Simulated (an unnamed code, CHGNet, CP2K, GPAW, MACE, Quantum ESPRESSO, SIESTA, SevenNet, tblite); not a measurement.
# GPAW runs on Pnnm (COD entry) AlH3, size series (24 atoms), part 2 of 2

Wanted: GPAW inputs and outputs for Pnnm (COD entry) AlH3, size series (24 atoms), checked against a plane-wave reference.

Program: GPAW 26.7.0; the method stands at each step. Banners, paths, timers and routine set-up lines are dropped from the logs unmarked, and long logs keep their key lines alone; longer cuts are marked.

So far. Step 3 (PBE, plane waves 450 eV): Against the first run (6.6 %), the force difference from the reference is 2.2 %. Step 4 (PBE, LCAO sz(dzp), h 0.2 Å): Against the first run (6.6 %), the force difference from the reference is 111 %, with 42 basis functions against 168: the smaller basis costs accuracy.

## Step 5: PBE, LCAO dzp, h 0.2 Å, other mixer settings

Method: Kohn-Sham DFT, PBE, PAW, atomic orbitals (dzp).

run.py

```python
import numpy as np
from ase.io import read
from gpaw import GPAW, FermiDirac, Mixer

atoms = read("structure.xyz")
atoms.calc = GPAW(
    mode="lcao",
    basis="dzp",
    h=0.2,
    xc="PBE",
    kpts={"size": (1, 1, 1), "gamma": True},
    occupations=FermiDirac(0.05),
    mixer=Mixer(0.1, 5, 50),
    maxiter=200,
    symmetry={"point_group": False},
    txt="gpaw.txt",
)
energy = atoms.get_potential_energy(force_consistent=True)
forces = atoms.get_forces()
print(f"energy {energy:.6f} eV")
print("forces (eV/A)")
for i, (a, f) in enumerate(zip(atoms, forces)):
    print(f"{i:4d} {a.symbol:2s} {f[0]:10.5f} {f[1]:10.5f} {f[2]:10.5f}")
print(f"Fermi level {atoms.calc.get_fermi_level():.4f} eV")
for k in range(len(atoms.calc.get_ibz_k_points())):
    for s in range(atoms.calc.get_number_of_spins()):
        e = atoms.calc.get_eigenvalues(kpt=k, spin=s)
        n = np.searchsorted(e, atoms.calc.get_fermi_level())
        print(f"k {k} spin {s} levels about the Fermi level:", np.round(e[max(n - 6, 0):n], 4).tolist(), "|", np.round(e[n:n + 6], 4).tolist())
```

structure.xyz

```xyz
24
Lattice="5.38060 0.00000 0.00000 0.00000 7.35550 0.00000 0.00000 0.00000 5.77510" Properties=species:S:1:pos:R:3 pbc="T T T"
[... 24 atom lines left out: the same atoms as in the first run ...]
```

On the command line:

```sh
OMP_NUM_THREADS=1 python run.py > output.txt
```

Numbers of over 12 decimals in the logs are rounded to 6 here.

Output:

```text
energy -80.373683 eV
forces (eV/A)
   0 Al   -0.44698    0.65124   -0.81054
   1 Al   -0.13488   -0.62571   -0.42711
   2 Al   -1.19496    0.37782    0.53956
   3 Al    2.00645    0.55962    0.85172
   4 Al    1.67938    0.51100   -0.24941
   5 Al   -2.00613   -2.05560    0.04491
[...]
21 H    -0.76918    0.12879   -0.04621
  22 H    -0.60563    0.36726    0.00785
  23 H     0.79974   -0.15231    0.03634
Fermi level 1.1325 eV
k 0 spin 0 levels about the Fermi level: [-1.7712, -1.3636, -1.0357, -0.8147, -0.541, -0.0587] | [3.5414, 3.6628, 4.1997, 4.9492, 5.474, 5.557]
```

gpaw.txt:

```text
Input parameters:
  mode=LCAO(),
  basis={'default': 'dzp'},
  h=0.2,
  kpts=MonkhorstPack(size=(1, 1, 1), gamma=True),
  maxiter=200,
  mixer=Pulay(name='pulay', nmaxold=5, beta=0.1, weight=50, sigma=0.015, g_ss=None),
  occupations=Occupations(name='fermi-dirac', width=0.05, fixmagmom=False),
  symmetry=Symmetry(point_group=False),
  xc=XC(name='PBE')
Unit cell  # Å
[... lines left out ...]
  Fermi-Dirac:
[... lines left out ...]
convergence criteria:
- Maximum [total energy] change in last 3 cyles: 0.0005 eV / valence electron
[... lines left out ...]
Converged in 12 steps
[... lines left out ...]
  Spinorbit:         0.000000
  ----------------------------
  Free energy:     -80.373683
  Extrapolated:    -80.373683
dipole moment: (-6.726164, 8.476604, 1.397860)  # |e|*Ang
Fermi level: 1.133
Eigenvalues  # (at kpt = [0.000, 0.000, 0.000])
| band index |      eig [eV] | occ [0-2] |
|------------|---------------|-----------|
|          0 |        -8.682 |     2.000 |
|        ... |               |           |
|         10 |        -2.653 |     2.000 |
|         11 |        -2.568 |     2.000 |
[...]
|         24 |         6.493 |     0.000 |
|         25 |         6.621 |     0.000 |
Gap: 3.600 eV
Transition (v -> c):
  (s=0, k=0, n=17, [0.00, 0.00, 0.00]) -> (s=0, k=0, n=18, [0.00, 0.00, 0.00])
No difference between direct/indirect transitions
```

Against the reference:

- r.m.s. force component: 0.6928 eV/Å
- r.m.s. difference of force components: 45.98 meV/Å
- longest difference of force vectors: 122.7 meV/Å
- force difference over r.m.s. force: 6.597 %
- slope of forces against the reference's: 0.9918
- correlation of force components: 0.9978
- gap (highest filled to lowest empty level): 3.6 eV
- gap difference: -0.0755 eV
- energy less the same-level run's: 0 meV/atom
- r.m.s. force difference from the same-level run: 0.847 meV/Å

Against the first run (6.6 %), the force difference from the reference is 6.6 %: another solver or mixer reaches the same state.

## Step 6: RPBE, LCAO dzp, h 0.2 Å

Method: Kohn-Sham DFT, RPBE, PAW, atomic orbitals (dzp).

Changes to run.py since step 5:

```diff
@@ -2,3 +2,3 @@
 from ase.io import read
-from gpaw import GPAW, FermiDirac, Mixer
+from gpaw import GPAW, FermiDirac
 
@@ -9,6 +9,5 @@
     h=0.2,
-    xc="PBE",
+    xc="RPBE",
     kpts={"size": (1, 1, 1), "gamma": True},
     occupations=FermiDirac(0.05),
-    mixer=Mixer(0.1, 5, 50),
     maxiter=200,
```

structure.xyz is that of step 5.

Output:

```text
energy -77.278734 eV
forces (eV/A)
   0 Al   -0.45470    0.66665   -0.83360
   1 Al   -0.13583   -0.64173   -0.43652
   2 Al   -1.25270    0.36577    0.55512
   3 Al    2.07404    0.59095    0.87412
   4 Al    1.75113    0.50427   -0.25751
   5 Al   -2.07917   -2.08141    0.04572
[...]
21 H    -0.76466    0.09544   -0.04764
  22 H    -0.59841    0.40349    0.00938
  23 H     0.79645   -0.18744    0.03810
Fermi level 1.1554 eV
k 0 spin 0 levels about the Fermi level: [-1.7087, -1.3098, -0.9792, -0.7514, -0.4681, -0.0165] | [3.7368, 3.8559, 4.4154, 5.2137, 5.6523, 5.8072]
```

gpaw.txt:

```text
Input parameters:
  mode=LCAO(),
  basis={'default': 'dzp'},
  h=0.2,
  kpts=MonkhorstPack(size=(1, 1, 1), gamma=True),
  maxiter=200,
  occupations=Occupations(name='fermi-dirac', width=0.05, fixmagmom=False),
  symmetry=Symmetry(point_group=False),
  xc=XC(name='RPBE')
Unit cell  # Å
| periodic |        x |        y |        z |  lengths |    angles |
[... lines left out ...]
  Fermi-Dirac:
[... lines left out ...]
convergence criteria:
- Maximum [total energy] change in last 3 cyles: 0.0005 eV / valence electron
[... lines left out ...]
Converged in 9 steps
[... lines left out ...]
  Spinorbit:         0.000000
  ----------------------------
  Free energy:     -77.278734
  Extrapolated:    -77.278734
dipole moment: (-6.708976, 8.458024, 1.390074)  # |e|*Ang
Fermi level: 1.155
Eigenvalues  # (at kpt = [0.000, 0.000, 0.000])
| band index |      eig [eV] | occ [0-2] |
|------------|---------------|-----------|
|          0 |        -8.555 |     2.000 |
|        ... |               |           |
|         10 |        -2.567 |     2.000 |
|         11 |        -2.483 |     2.000 |
[...]
|         24 |         6.757 |     0.000 |
|         25 |         6.849 |     0.000 |
Gap: 3.753 eV
Transition (v -> c):
  (s=0, k=0, n=17, [0.00, 0.00, 0.00]) -> (s=0, k=0, n=18, [0.00, 0.00, 0.00])
No difference between direct/indirect transitions
```

Against the reference:

| Quantity | Value |
| --- | --- |
| r.m.s. force component | 0.7075 eV/Å |
| r.m.s. difference of force components | 44.14 meV/Å |
| longest difference of force vectors | 140.8 meV/Å |
| force difference over r.m.s. force | 6.333 % |
| slope of forces against the reference's | 1.013 |
| correlation of force components | 0.9981 |
| gap (highest filled to lowest empty level) | 3.753 eV |
| gap difference | 0.0777 eV |

Against the first run (6.6 %), the force difference from the reference is 6.3 %; the model has changed, so this is no error of the program alone.

## Step 7: All runs compared

Differences are against the plane-wave reference, forces as r.m.s. over components; share is that over the reference's r.m.s. force, slope the least-squares factor from reference forces to these. Total energies of different programs have different zeros and aren't compared.

| run | Δ force, r.m.s. (meV/Å) | share (%) | slope | Δ pressure (GPa) | Δ gap (eV) | cores |
| --- | --- | --- | --- | --- | --- | --- |
| reference | - | - | - | - | - | 8 |
| GPAW PBE, LCAO dzp, h 0.2 Å | 46.3 | 6.65 | 0.991 | - | -0.0755 | 1 |
| GPAW PBE, plane waves 450 eV | 15.2 | 2.18 | 1.009 | -0.3 | -0.0144 | 1 |
| GPAW PBE, LCAO sz(dzp), h 0.2 Å (coarse) | 775 | 111 | 1.702 | - | -0.635 | 1 |
| GPAW PBE, LCAO dzp, h 0.2 Å, other mixer settings | 46.0 | 6.60 | 0.992 | - | -0.0755 | 1 |
| GPAW RPBE, LCAO dzp, h 0.2 Å | 44.1 | 6.33 | 1.013 | - | 0.0777 | 1 |

Rows marked coarse were listed beforehand as settings not expected to be converged; some can still land near the reference.

Within one program, basis, potentials and functional, energies share a zero. Each run against its twin at the usual cutoff or grid and solver:

| run | twin | Δ energy (meV/atom) | Δ force, r.m.s. (meV/Å) |
| --- | --- | --- | --- |
| GPAW PBE, LCAO dzp, h 0.2 Å, other mixer settings | LCAO dzp, h 0.2 Å | 0 | 0.847 |

A second geometry, displaced anew (every atom was moved at random, 0.06 Å r.m.s. a Cartesian component (hydrogen 0.6 of that)), gives an energy difference that all programs can be tested on. The reference puts it at -5.764 meV/atom.

| run | energy less the first geometry's (meV/atom) | error (meV/atom) | force share at the second geometry (%) |
| --- | --- | --- | --- |
| GPAW PBE, LCAO dzp, h 0.2 Å | -4.071 | 1.69 | 6.89 |
| GPAW PBE, plane waves 450 eV | -5.409 | 0.355 | 2.26 |
| GPAW PBE, LCAO sz(dzp), h 0.2 Å | -21.16 | -15.4 | 98.9 |
| GPAW PBE, LCAO dzp, h 0.2 Å, other mixer settings | -4.071 | 1.69 | 6.86 |
| GPAW RPBE, LCAO dzp, h 0.2 Å | -4.493 | 1.27 | 6.54 |

## Step 8: What came out

```
nearest in forces : GPAW PBE, plane waves 450 eV, 2.2 %
```

PBE on plane waves or a grid with other potentials, cutoffs or grids, coarse settings apart, differs from the reference by 2.2 % (GPAW PBE, plane waves 450 eV) of the r.m.s. force; this holds the reference's own error, so differences of a few per cent don't tell which side is nearer the exact PBE result. The PBE runs in local orbitals, coarse settings apart, differ by 6.6 % in each run; basis, grid and potentials can all enter. Rows with another functional or a dispersion term differ by 6.3 % (GPAW RPBE, LCAO dzp, h 0.2 Å), which mixes the change of model with differences of basis and potentials. Runs with settings chosen to be coarse differ by 111 % (GPAW PBE, LCAO sz(dzp), h 0.2 Å), their programs' other errors included. At the same functional, gaps differ from the reference's 3.68 eV by between -0.64 and -0.01 eV. These are spacings on the run's k-points, which needn't hold the band edges. The energy difference between the two geometries, -5.76 meV/atom in the reference, is met best by GPAW PBE, plane waves 450 eV (+0.355) and worst by GPAW PBE, LCAO sz(dzp), h 0.2 Å (coarse) (-15.4). The cell is under 6 Å thick along two periodic directions, so every atom has periodic images of itself close by, which move with it and show among its neighbours and in g(r). The reference's stress is far from hydrostatic: its diagonal is 4.2, 3.2, -6.4 GPa, compression counted positive. The electronic-structure runs sample only Γ, in a cell whose shortest periodic width is 5 Å.

[Also dropped from logs without a mark: logging warnings of Python, and SIESTA's first energy breakdown and zero terms.]

[Logs are printed without paths, hosts, clocks, repeated set-up lines and the standing remarks that a program may print on its own settings, such as how far it seeks lower states.]

[Hosts, paths, dates, database ids (printed as entryN), source tags and the programs' standing remarks are cut or masked in the printed files.]

[This study's Quantum ESPRESSO runs used version 7.5.]
